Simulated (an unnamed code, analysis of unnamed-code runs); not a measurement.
# The complex V_Si-Bi_Si in Si (Fd-3m) at charge 0

Aim: the structure, spin and electronic states of V_Si-Bi_Si in Si (Fd-3m) with charge 0. The model is a cell of 216 host atoms with 1 site emptied and 1 Bi put on a site of the host.

Program: the unnamed code. Level of theory: plane-wave PAW DFT, PBE; relaxation and single points of a defect supercell. Results are calculated unless marked as measured.

## 1. Set-up

The cell holds 215 atoms: 214 Si and 1 Bi. Its edges and angles: a = 16.409 Å, b = 16.409 Å, c = 16.409 Å, α = 90.0°, β = 90.0°, γ = 90.0°. It derives from Si (space group Fd-3m). Nearest the centre at fractional (0.375, 0.375, 0.375): Bi105 at 1.18 Å, Si16 at 2.98 Å, Si108 at 2.98 Å, Si31 at 2.98 Å, Si107 at 2.98 Å, Si78 at 2.98 Å, Si106 at 2.98 Å, Si35 at 4.04 Å.

Screening for the image-charge correction: ε∞ = 12.98, ε0 = 12.98, computed on the host (DFPT, PBE).

The cell's shortest repeat is 16.4 Å.

The total moment is held at 1 μB.

## 2. Relaxing the atoms, PBE

Each atom starts 0.05 Å or so off its site in a random direction: a symmetric start keeps its symmetry, and would miss off-centre moves and Jahn–Teller distortions. Forces are taken at the zone centre alone. The electron count is odd, so at least one spin is unpaired; this run locks the moment at 1 μB.

Contents of q0_M1.relax_smeared/input.yaml:

```yaml
crystal:
  lattice:
    - [5.46982038, 0.0, 0.0]
    - [0.0, 5.46982038, 0.0]
    - [0.0, 0.0, 5.46982038]
  atoms:
    - { symbol: Si, position: [0.0, 0.0, 0.0] }
    - { symbol: Si, position: [0.0, 0.5, 0.5] }
    - { symbol: Si, position: [0.5, 0.0, 0.5] }
    - { symbol: Si, position: [0.5, 0.5, 0.0] }
    - { symbol: Si, position: [0.25, 0.25, 0.25] }
    - { symbol: Si, position: [0.25, 0.75, 0.75] }
    - { symbol: Si, position: [0.75, 0.25, 0.75] }
    - { symbol: Si, position: [0.75, 0.75, 0.25] }
  supercell: [3, 3, 3]
  defects: [{ vacancy: 108 }, { substitution: { at: 104, symbol: Bi } }]
basis:
  ecutwfc: 420
  xc_grid: 2
hamiltonian:
  xc: pbe
kpoints:
  mp_grid: { grid: [1, 1, 1] }
magnetization:
  spin_polarized: true
  initial_magnetization: 1
  spin_locking: { lock_magnetization: hard }
scf:
  occupations: { method: fermi_dirac, width: 0.01 }
  max_iter: 100
output:
  forces: true
  charged_corrections:
    epsilon: 12.98
    static_epsilon: 12.98
    defect_position: [0.375, 0.375, 0.375]
relax:
  f_tol: 0.01
  max_steps: 80
  random_displacement: { amplitude: 0.05, seed: 4149 }
checkpoint:
  write: "../q0_M1.relax_smeared.run"
  compress: false
  write_wavefunctions: true
  write_every: 100000
```

On the command line:

```console
dft run input.yaml --threads 12 --pin off --max-ram 56524MiB --backend cuda --events-out ev --progress --plain --runs-dir out
```

Numbers of over 12 decimals in the logs are rounded to 6 here.

Log:

```text
[... repeated set-up lines and file paths are left out, and long positions are rounded to six places ...]
Engine: dft, aarch64-unknown-linux-gnu
Pseudopotentials: kind: paw
Pseudopotential: Si, paw, valence charge 4, recommended cutoff 420 eV (normal), Si.paw
Pseudopotential: Bi, paw, valence charge 15, recommended cutoff 420 eV (normal), Bi.paw
Functional definition: PBE
  parameter kappa = 0.804
  parameter beta = 0.066725
  exchange = pbe_x(kappa = kappa, mu = beta*pi^2/3)
  correlation = pbe_c(beta = beta)
[...]
Crystal: 215 atoms, lattice volume = 4418.582 Å³
Basis set: ecut = 420 eV, 86407 PW (Γ), exchange–correlation on 240×240×240 points (8 copies of the dense FFT grid, shifted against one another)
Bands: 651, of which v1, the nominal top of the filled ones, is band 436 counted from 1 (435 counted from 0)
Symmetry: 1 space group operations
k-points: 1
Non-local potential: Si, projectors of the file, l = 0: 2, l = 1: 2, l = 2: 2
Non-local potential: Bi, projectors of the file, l = 0: 2, l = 1: 2, l = 2: 2, l = 3: 2
PAW form: soft (Blöchl's): semilocal exchange-correlation on the pseudo side does not see the compensation charge
PAW one-centre angular grid: Si, 110 points (default); XC on 64 Gauss nodes
PAW one-centre angular grid: Bi, 590 points (default); XC on 64 Gauss nodes
Initial density: superposition of atomic densities (chi_scale 0.1, normalization cell)
Starting moments: Σ|m| = 1 μB on 215 of 215 sites
Initial wavefunctions: pseudopotential atomic-orbital guess
[...]
Functional: x = pbe(κ = 0.804, μ = 0.219515), c = pbe(β = 0.066725)
SCF iter   1: F=—  HF=-148466.345582 eV  |F-HF|=—  |Δ(HF+E_count)|=         —  Δρ=2.26e-2 (↑2.25e-2 ↓2.26e-2)  dr2=8.35e1  dr2_m=1.87e-2  M=1.000 μB ∫|m|=1.001 μB  β_m=0.30  ethr=3.10e-3  ⟨swp⟩=6.0  Hψ=6002  notcnv=0  defer=270
preconditioner: auto → Resta (q_TF=auto, 2.081 Å⁻¹)  ε∞=5.3  [insulator: Δε(μ)=0.027 eV  Ē_g=7.927 eV  σ=0.010 eV  W_gap=0.58  n_scr=690 (ndim 8)  ℏωp=16.4 eV  f_vac=0.000  D(μ)=32.91/eV (n_scr^D=122)  ε∞_Penn≈5.3]
spin=Collinear: Resta preconditioning applied to the charge; magnetization (m = ρ↑ − ρ↓) channel mixes plain (no charge-response kernel on spin).
SCF iter   2: F=—  HF=-148458.301601 eV  |F-HF|=—  |Δ(HF+E_count)|=    8.04e0  Δρ=1.69e-2 (↑1.69e-2 ↓1.69e-2)  dr2=4.74e1  dr2_m=1.17e-2  M=1.000 μB ∫|m|=1.011 μB  β_m=0.65  ethr=3.10e-3  ⟨swp⟩=1.0  Hψ=1498  notcnv=0  defer=290
SCF iter   3: F=—  HF=-148448.023668 eV  |F-HF|=—  |Δ(HF+E_count)|=    1.03e1  Δρ=1.64e-3 (↑1.64e-3 ↓1.48e-3)  dr2=1.46e0  dr2_m=3.53e-3  M=1.000 μB ∫|m|=1.231 μB  β_m=0.82  ethr=3.10e-3  ⟨swp⟩=3.0  Hψ=1786  notcnv=0  defer=290
[...]
SCF iter  15: F=-148448.346383 eV  HF=-148448.346383 eV  |F-HF|=2.54e-8  |Δ(HF+E_count)|=   1.30e-7  Δρ=4.61e-7 (↑4.61e-7 ↓3.59e-7)  dr2=6.63e-8  dr2_m=3.08e-9  M=1.000 μB ∫|m|=2.177 μB  ethr=1.29e-10  ⟨swp⟩=3.5  Hψ=2977  notcnv=0
SCF 1 converged in 15 iterations: F = -148448.346383 eV  dr2 = 6.63e-8
  greatest PAW one-centre occupation: 0.986 electrons in one spin orbital (limit 2), on the Bi atom at site 104 (counted from 0), in its partial waves of l = 2
relax step   1: F+E_penalty+E_count = -148448.34638312 eV  Δ(F+E_penalty+E_count) = +0.000e0 eV  max|allowed force component| = 3.996e0 eV/Å  Δτ_max = 0.0000 Å  (15 SCF iters, dr2 threshold 2.50e-6 eV, accepted)
[... the SCF cycles and remarks between the steps are left out from here to the last step ...]
relax step   2: F+E_penalty+E_count = -148452.22597044 eV  Δ(F+E_penalty+E_count) = -3.880e0 eV  max|allowed force component| = 1.513e0 eV/Å  Δτ_max = 0.1947 Å  (8 SCF iters, dr2 threshold 1.00e-4 eV, accepted)
relax step   3: F+E_penalty+E_count = -148453.30173787 eV  Δ(F+E_penalty+E_count) = -1.076e0 eV  max|allowed force component| = 6.020e-1 eV/Å  Δτ_max = 0.1949 Å  (8 SCF iters, dr2 threshold 1.00e-4 eV, accepted)
relax step   4: F+E_penalty+E_count = -148453.56253064 eV  Δ(F+E_penalty+E_count) = -2.608e-1 eV  max|allowed force component| = 2.460e-1 eV/Å  Δτ_max = 0.2000 Å  (8 SCF iters, dr2 threshold 5.19e-5 eV, accepted)
relax step   5: F+E_penalty+E_count = -148453.60230278 eV  Δ(F+E_penalty+E_count) = -3.977e-2 eV  max|allowed force component| = 9.996e-2 eV/Å  Δτ_max = 0.2000 Å  (9 SCF iters, dr2 threshold 9.58e-6 eV, accepted)
relax step   6: F+E_penalty+E_count = -148453.60468498 eV  Δ(F+E_penalty+E_count) = -2.382e-3 eV  max|allowed force component| = 9.349e-2 eV/Å  Δτ_max = 0.1083 Å  (9 SCF iters, dr2 threshold 1.65e-6 eV, accepted)
relax step   7: F+E_penalty+E_count = -148453.61015942 eV  Δ(F+E_penalty+E_count) = -5.474e-3 eV  max|allowed force component| = 1.063e-2 eV/Å  Δτ_max = 0.0332 Å  (8 SCF iters, dr2 threshold 1.44e-6 eV, accepted)
[...]
relax step   8: F+E_penalty+E_count = -148453.61030696 eV  Δ(F+E_penalty+E_count) = -1.475e-4 eV  max|allowed force component| = 9.874e-3 eV/Å  Δτ_max = 0.0055 Å  (8 SCF iters, accepted)
[...]
- { symbol: Si, position: [0.916724, 0.250117, 0.416513] }
    - { symbol: Si, position: [0.666750, -0.000101, 0.666461] }
    - { symbol: Si, position: [0.666876, 0.166711, 0.833283] }
    - { symbol: Si, position: [0.833385, -4.709646451561381e-6, 0.833199] }
    - { symbol: Si, position: [0.833280, 0.166809, 0.666428] }
    - { symbol: Si, position: [0.750019, 0.083322, 0.749696] }
    - { symbol: Si, position: [0.750513, 0.249893, 0.916431] }
    - { symbol: Si, position: [0.916718, 0.083253, 0.916592] }
    - { symbol: Si, position: [0.916523, 0.249891, 0.750098] }
    - { symbol: Si, position: [0.667294, 0.333478, -0.000644] }
    - { symbol: Si, position: [0.666446, 0.499896, 0.166726] }
    - { symbol: Si, position: [0.833297, 0.333304, 0.166752] }
    - { symbol: Si, position: [0.833407, 0.500008, -0.000224] }
    - { symbol: Si, position: [0.750119, 0.416534, 0.083204] }
    - { symbol: Si, position: [0.749658, 0.583049, 0.250117] }
    - { symbol: Si, position: [0.916727, 0.416562, 0.250054] }
    - { symbol: Si, position: [0.916653, 0.583110, 0.083270] }
    - { symbol: Si, position: [0.665766, 0.333365, 0.333336] }
    - { symbol: Si, position: [0.665337, 0.499400, 0.499343] }
    - { symbol: Si, position: [0.833167, 0.333361, 0.499675] }
    - { symbol: Si, position: [0.833169, 0.499715, 0.333309] }
    - { symbol: Si, position: [0.749462, 0.416506, 0.416458] }
    - { symbol: Si, position: [0.749079, 0.582726, 0.582691] }
    - { symbol: Si, position: [0.916569, 0.416571, 0.583056] }
    - { symbol: Si, position: [0.916568, 0.583096, 0.416518] }
    - { symbol: Si, position: [0.665861, 0.333391, 0.665926] }
    - { symbol: Si, position: [0.666652, 0.499915, 0.832911] }
    - { symbol: Si, position: [0.833323, 0.333371, 0.833062] }
    - { symbol: Si, position: [0.832908, 0.499839, 0.666056] }
    - { symbol: Si, position: [0.749709, 0.416578, 0.749458] }
    - { symbol: Si, position: [0.749995, 0.583130, 0.916362] }
    - { symbol: Si, position: [0.916840, 0.416486, 0.916510] }
    - { symbol: Si, position: [0.916490, 0.582995, 0.749359] }
    - { symbol: Si, position: [0.666733, 0.666482, -0.000139] }
    - { symbol: Si, position: [0.666885, 0.833339, 0.166636] }
    - { symbol: Si, position: [0.833269, 0.666464, 0.166744] }
    - { symbol: Si, position: [0.833383, 0.833252, -5.477772847243464e-5] }
    - { symbol: Si, position: [0.750010, 0.749728, 0.083261] }
    - { symbol: Si, position: [0.750525, 0.916462, 0.249838] }
    - { symbol: Si, position: [0.916506, 0.750129, 0.249839] }
[...]
- { symbol: Si, position: [0.749726, 0.749520, 0.416549] }
    - { symbol: Si, position: [0.750022, 0.916421, 0.583096] }
    - { symbol: Si, position: [0.916488, 0.749389, 0.582948] }
    - { symbol: Si, position: [0.916845, 0.916548, 0.416440] }
    - { symbol: Si, position: [0.666607, 0.666397, 0.666347] }
    - { symbol: Si, position: [0.666806, 0.833179, 0.833148] }
    - { symbol: Si, position: [0.833441, 0.666512, 0.833063] }
    - { symbol: Si, position: [0.833446, 0.833100, 0.666465] }
    - { symbol: Si, position: [0.750046, 0.749737, 0.749698] }
    - { symbol: Si, position: [0.750027, 0.916576, 0.916529] }
    - { symbol: Si, position: [0.916713, 0.749796, 0.916463] }
    - { symbol: Si, position: [0.916717, 0.916513, 0.749740] }
```

Wall time 22 s (1 × NVIDIA GB200 with 12 threads of Arm Neoverse V2, shared host); peak memory 4.1 GiB.

Step by step:

```csv
step,energy less that of the first step (eV),largest force component (eV/Å)
1,0.0000,3.9959
2,-3.8796,1.5130
3,-4.9554,0.6020
4,-5.2161,0.2460
5,-5.2559,0.1000
6,-5.2583,0.0935
7,-5.2638,0.0106
8,-5.2639,0.0099
```

The atoms that moved most (Å, from the sites as typed, ahead of the random displacement, the mean shift of all atoms taken out):

```csv
atom,dx,dy,dz,length
Bi105,0.511,0.496,0.498,0.869
Si78,0.061,-0.029,-0.028,0.073
Si16,-0.007,-0.023,0.062,0.066
Si31,-0.006,0.062,-0.021,0.066
Si108,-0.053,-0.009,-0.009,0.054
Si107,-0.051,-0.013,-0.012,0.054
Si110,-0.037,-0.020,-0.030,0.052
Si111,-0.036,-0.028,-0.019,0.050
```

The largest force component ends at 0.0099 eV/Å, within the tolerance of 0.01 eV/Å. The energy fell by 5.26 eV, counted from the randomly displaced start.

The atoms nearest to the centre after the run:

```csv
atom,distance (Å)
Bi105,0.314
Si108,2.942
Si107,2.942
Si106,2.961
Si31,3.012
Si16,3.013
Si78,3.034
Si39,4.020
Si40,4.024
Si103,4.024
Si88,4.028
Si35,4.059
Si86,4.060
Si36,4.060
Si102,4.061
Si99,4.067
```

## 3. Levels and charges at this geometry

This run also reports how far each state near the gap is spread, and the spin density at the nuclei.

Contents of q0_M1.point/input.yaml:

```yaml
crystal:
  checkpoint: "../q0_M1.relax_smeared.run"
  host: checkpoint
basis:
  ecutwfc: 420
  xc_grid: 2
hamiltonian:
  xc: pbe
kpoints:
  mp_grid: { grid: [1, 1, 1] }
magnetization:
  spin_polarized: true
  initial_magnetization: 1
  spin_locking: { lock_magnetization: hard }
scf:
  occupations: { method: fermi_dirac, width: 0.01 }
  max_iter: 100
output:
  forces: true
  eigenvalues: true
  charged_corrections:
    epsilon: 12.98
    static_epsilon: 12.98
    defect_position: [0.375, 0.375, 0.375]
  eigenstates: { localisation: true }
  populations: true
  efg: {}
  band_densities: [{ bands: [v1, v1] }, { bands: [c1, c1] }]
  write_density: true
  write_potential: true
  volumetric_format: npy
checkpoint:
  read: "../q0_M1.relax_smeared.run"
  write: "../q0_M1.point.run"
  compress: false
  write_wavefunctions: false
  write_every: 100000
```

Log:

```text
crystal.checkpoint: the structure is that of <dir>, a `relax` run, at its step 8: its result, under pbe at a charge of 0 e; 215 atoms read, 0 with a starting moment; crystal.structure_sha256 for this  [...]
Bi: output.efg is read without spin–orbit coupling, which moves field gradients at and beside such atoms by some per cent and up to a factor of two; PAW files take it under magnetization.noncollinear  [...]
[...]
Crystal: 215 atoms, lattice volume = 4418.582 Å³
Basis set: ecut = 420 eV, 86407 PW (Γ), exchange–correlation on 240×240×240 points (8 copies of the dense FFT grid, shifted against one another)
Bands: 651, of which v1, the nominal top of the filled ones, is band 436 counted from 1 (435 counted from 0)
[...]
SCF iter   2: F=-148453.610307 eV  HF=-148453.610307 eV  |F-HF|=4.37e-10  |Δ(HF+E_count)|=  4.66e-10  Δρ=8.87e-8 (↑8.31e-8 ↓8.87e-8)  dr2=4.15e-10  dr2_m=2.78e-10  M=1.000 μB ∫|m|=1.996 μB  ethr=1.00e [...]
SCF 1 converged in 2 iterations: F = -148453.610307 eV  dr2 = 4.15e-10
[...]
SCF converged after 2 iterations
[...]
Magnetization: 1.0000 μB (436.0000 up, 435.0000 down)
Absolute magnetization: 2.0046 μB (∫|ρ↑−ρ↓|, with the PAW one-centre terms)
[...]
spilling = 0.009139 (of n_electrons = 871.000000)
--- Band densities, each state counted as filled ---
[...]
```

Wall time 19 s (1 × NVIDIA GB200 with 12 threads); peak memory 3.8 GiB.

States next to the filling edge at the first k-point, on the run's own zero (eigenstates.tsv). The participation number counts the atoms that a state is spread over, of 215; bands count from 0.

```csv
spin,band,energy (eV),occupation,participation,largest share on,share
down,429,5.513,1.00,134.2,Bi105,0.03
down,430,5.515,1.00,132.4,Bi105,0.03
down,431,5.873,1.00,92.9,Si106,0.07
down,432,5.908,1.00,171.7,Si108,0.02
down,433,5.912,1.00,167.0,Si107,0.02
down,434,6.229,1.00,41.3,Si106,0.10
down,435,6.489,0.00,31.7,Si106,0.10
down,436,6.574,0.00,21.1,Si107,0.14
down,437,6.761,0.00,163.7,Bi105,0.01
down,438,6.765,0.00,187.5,Bi105,0.01
down,439,6.768,0.00,178.6,Si66,0.01
up,430,5.511,1.00,133.9,Bi105,0.03
up,431,5.865,1.00,128.2,Si107,0.04
up,432,5.866,1.00,114.9,Si108,0.04
up,433,5.899,1.00,129.5,Si106,0.05
up,434,6.191,1.00,55.0,Si107,0.05
up,435,6.349,1.00,27.4,Si107,0.12
up,436,6.479,0.00,17.9,Si106,0.20
up,437,6.757,0.00,169.0,Bi105,0.02
up,438,6.760,0.00,167.7,Si78,0.01
up,439,6.766,0.00,180.2,Si66,0.01
up,440,6.768,0.00,166.4,Si69,0.01
```

Under PBE at the zone centre alone, the highest filled state is spin up, spread over 27 of 215 atoms, and the lowest empty one, 0.13 eV above it, is spin up, spread over 18 of 215 atoms.

The largest moments in the atoms' spheres: Si107 0.11, Si108 0.11, Si106 -0.06, Si31 0.05, Si16 0.04, Si78 -0.03 μB.

Contact couplings A = (2/3) μ0 ge μB gN μN ρs / (2S h), for each element's most abundant magnetic isotope:

```csv
atom,isotope,distance from the centre (Å),contact spin density (e/Å³),A (MHz)
Bi105,209Bi,0.31,5.91,640.3
Si107,29Si,2.94,1.32,-173.6
Si108,29Si,2.94,1.29,-169.9
Si106,29Si,2.96,-0.610,80.3
Si31,29Si,3.01,0.389,-51.3
Si16,29Si,3.01,0.375,-49.4
Si78,29Si,3.03,-0.203,26.8
Si184,29Si,6.79,0.102,-13.5
Si200,29Si,6.79,0.100,-13.2
Si153,29Si,6.23,0.0952,-12.5
```

From the caveats of place-levels on the PBE run of this state at the zone centre alone, each cut to its opening words:

- charge 0 (1 μB): its only k-point is the zone centre, where a defect's energies can be off by tenths of an eV or more

## 4. Results

```json
{
 "charge": "0",
 "total moment": "1.00 μB, locked in the input",
 "energy gained in the first finished relaxation of this state as set up": "5.26 eV, from the randomly displaced start",
 "largest displacement from the ideal sites": "0.87 Å",
 "atoms nearest to the centre": "Bi 0.31, Si 2.94, Si 2.94, Si 2.96, Si 3.01, Si 3.01, Si 3.03 Å",
 "highest filled state at the first k-point": "spin up, spread over 27 of 215 atoms",
 "lowest empty state at the first k-point": "0.13 eV above it, spin up, spread over 18 of 215 atoms",
 "largest contact hyperfine coupling": "640 MHz (209Bi, Bi105)"
}
```

At charge 0 the cell relaxes by 5.26 eV from its start (a figure that depends in part on that start) in its first finished relaxation; after the last one (PBE) atoms stand up to 0.87 Å from the ideal sites; at the first k-point the highest filled state is spread over 27 of 215 atoms and the lowest empty one lies 0.13 eV above it. place-levels (PBE) holds charge 0 at 1 μB, and puts (+1/0) at 0.31 eV above the valence top, with a gap of 0.60 eV. The energy fell by 5.264 eV from the randomly displaced start; against the sites as typed, Bi105 ends farthest off, by 0.87 Å, once the mean shift is taken out. Limits: PBE makes the gap too small and tends to spread out bound carriers; spin–orbit coupling, which can matter with heavy atoms, is left out.

[Logs are printed without paths, hosts, clocks, repeated set-up lines and the standing remarks that a program may print on its own settings, such as how far it seeks lower states.]

[Hosts, paths, dates, database ids (printed as entryN), source tags and the programs' standing remarks are cut or masked in the printed files.]

[A defect's name tells the site on which it was built; relaxed atoms can leave that site.]

[For some hosts the program warned that the k-mesh of the response run may be too coarse for force constants and the static dielectric constant; such warnings are not shown here.]
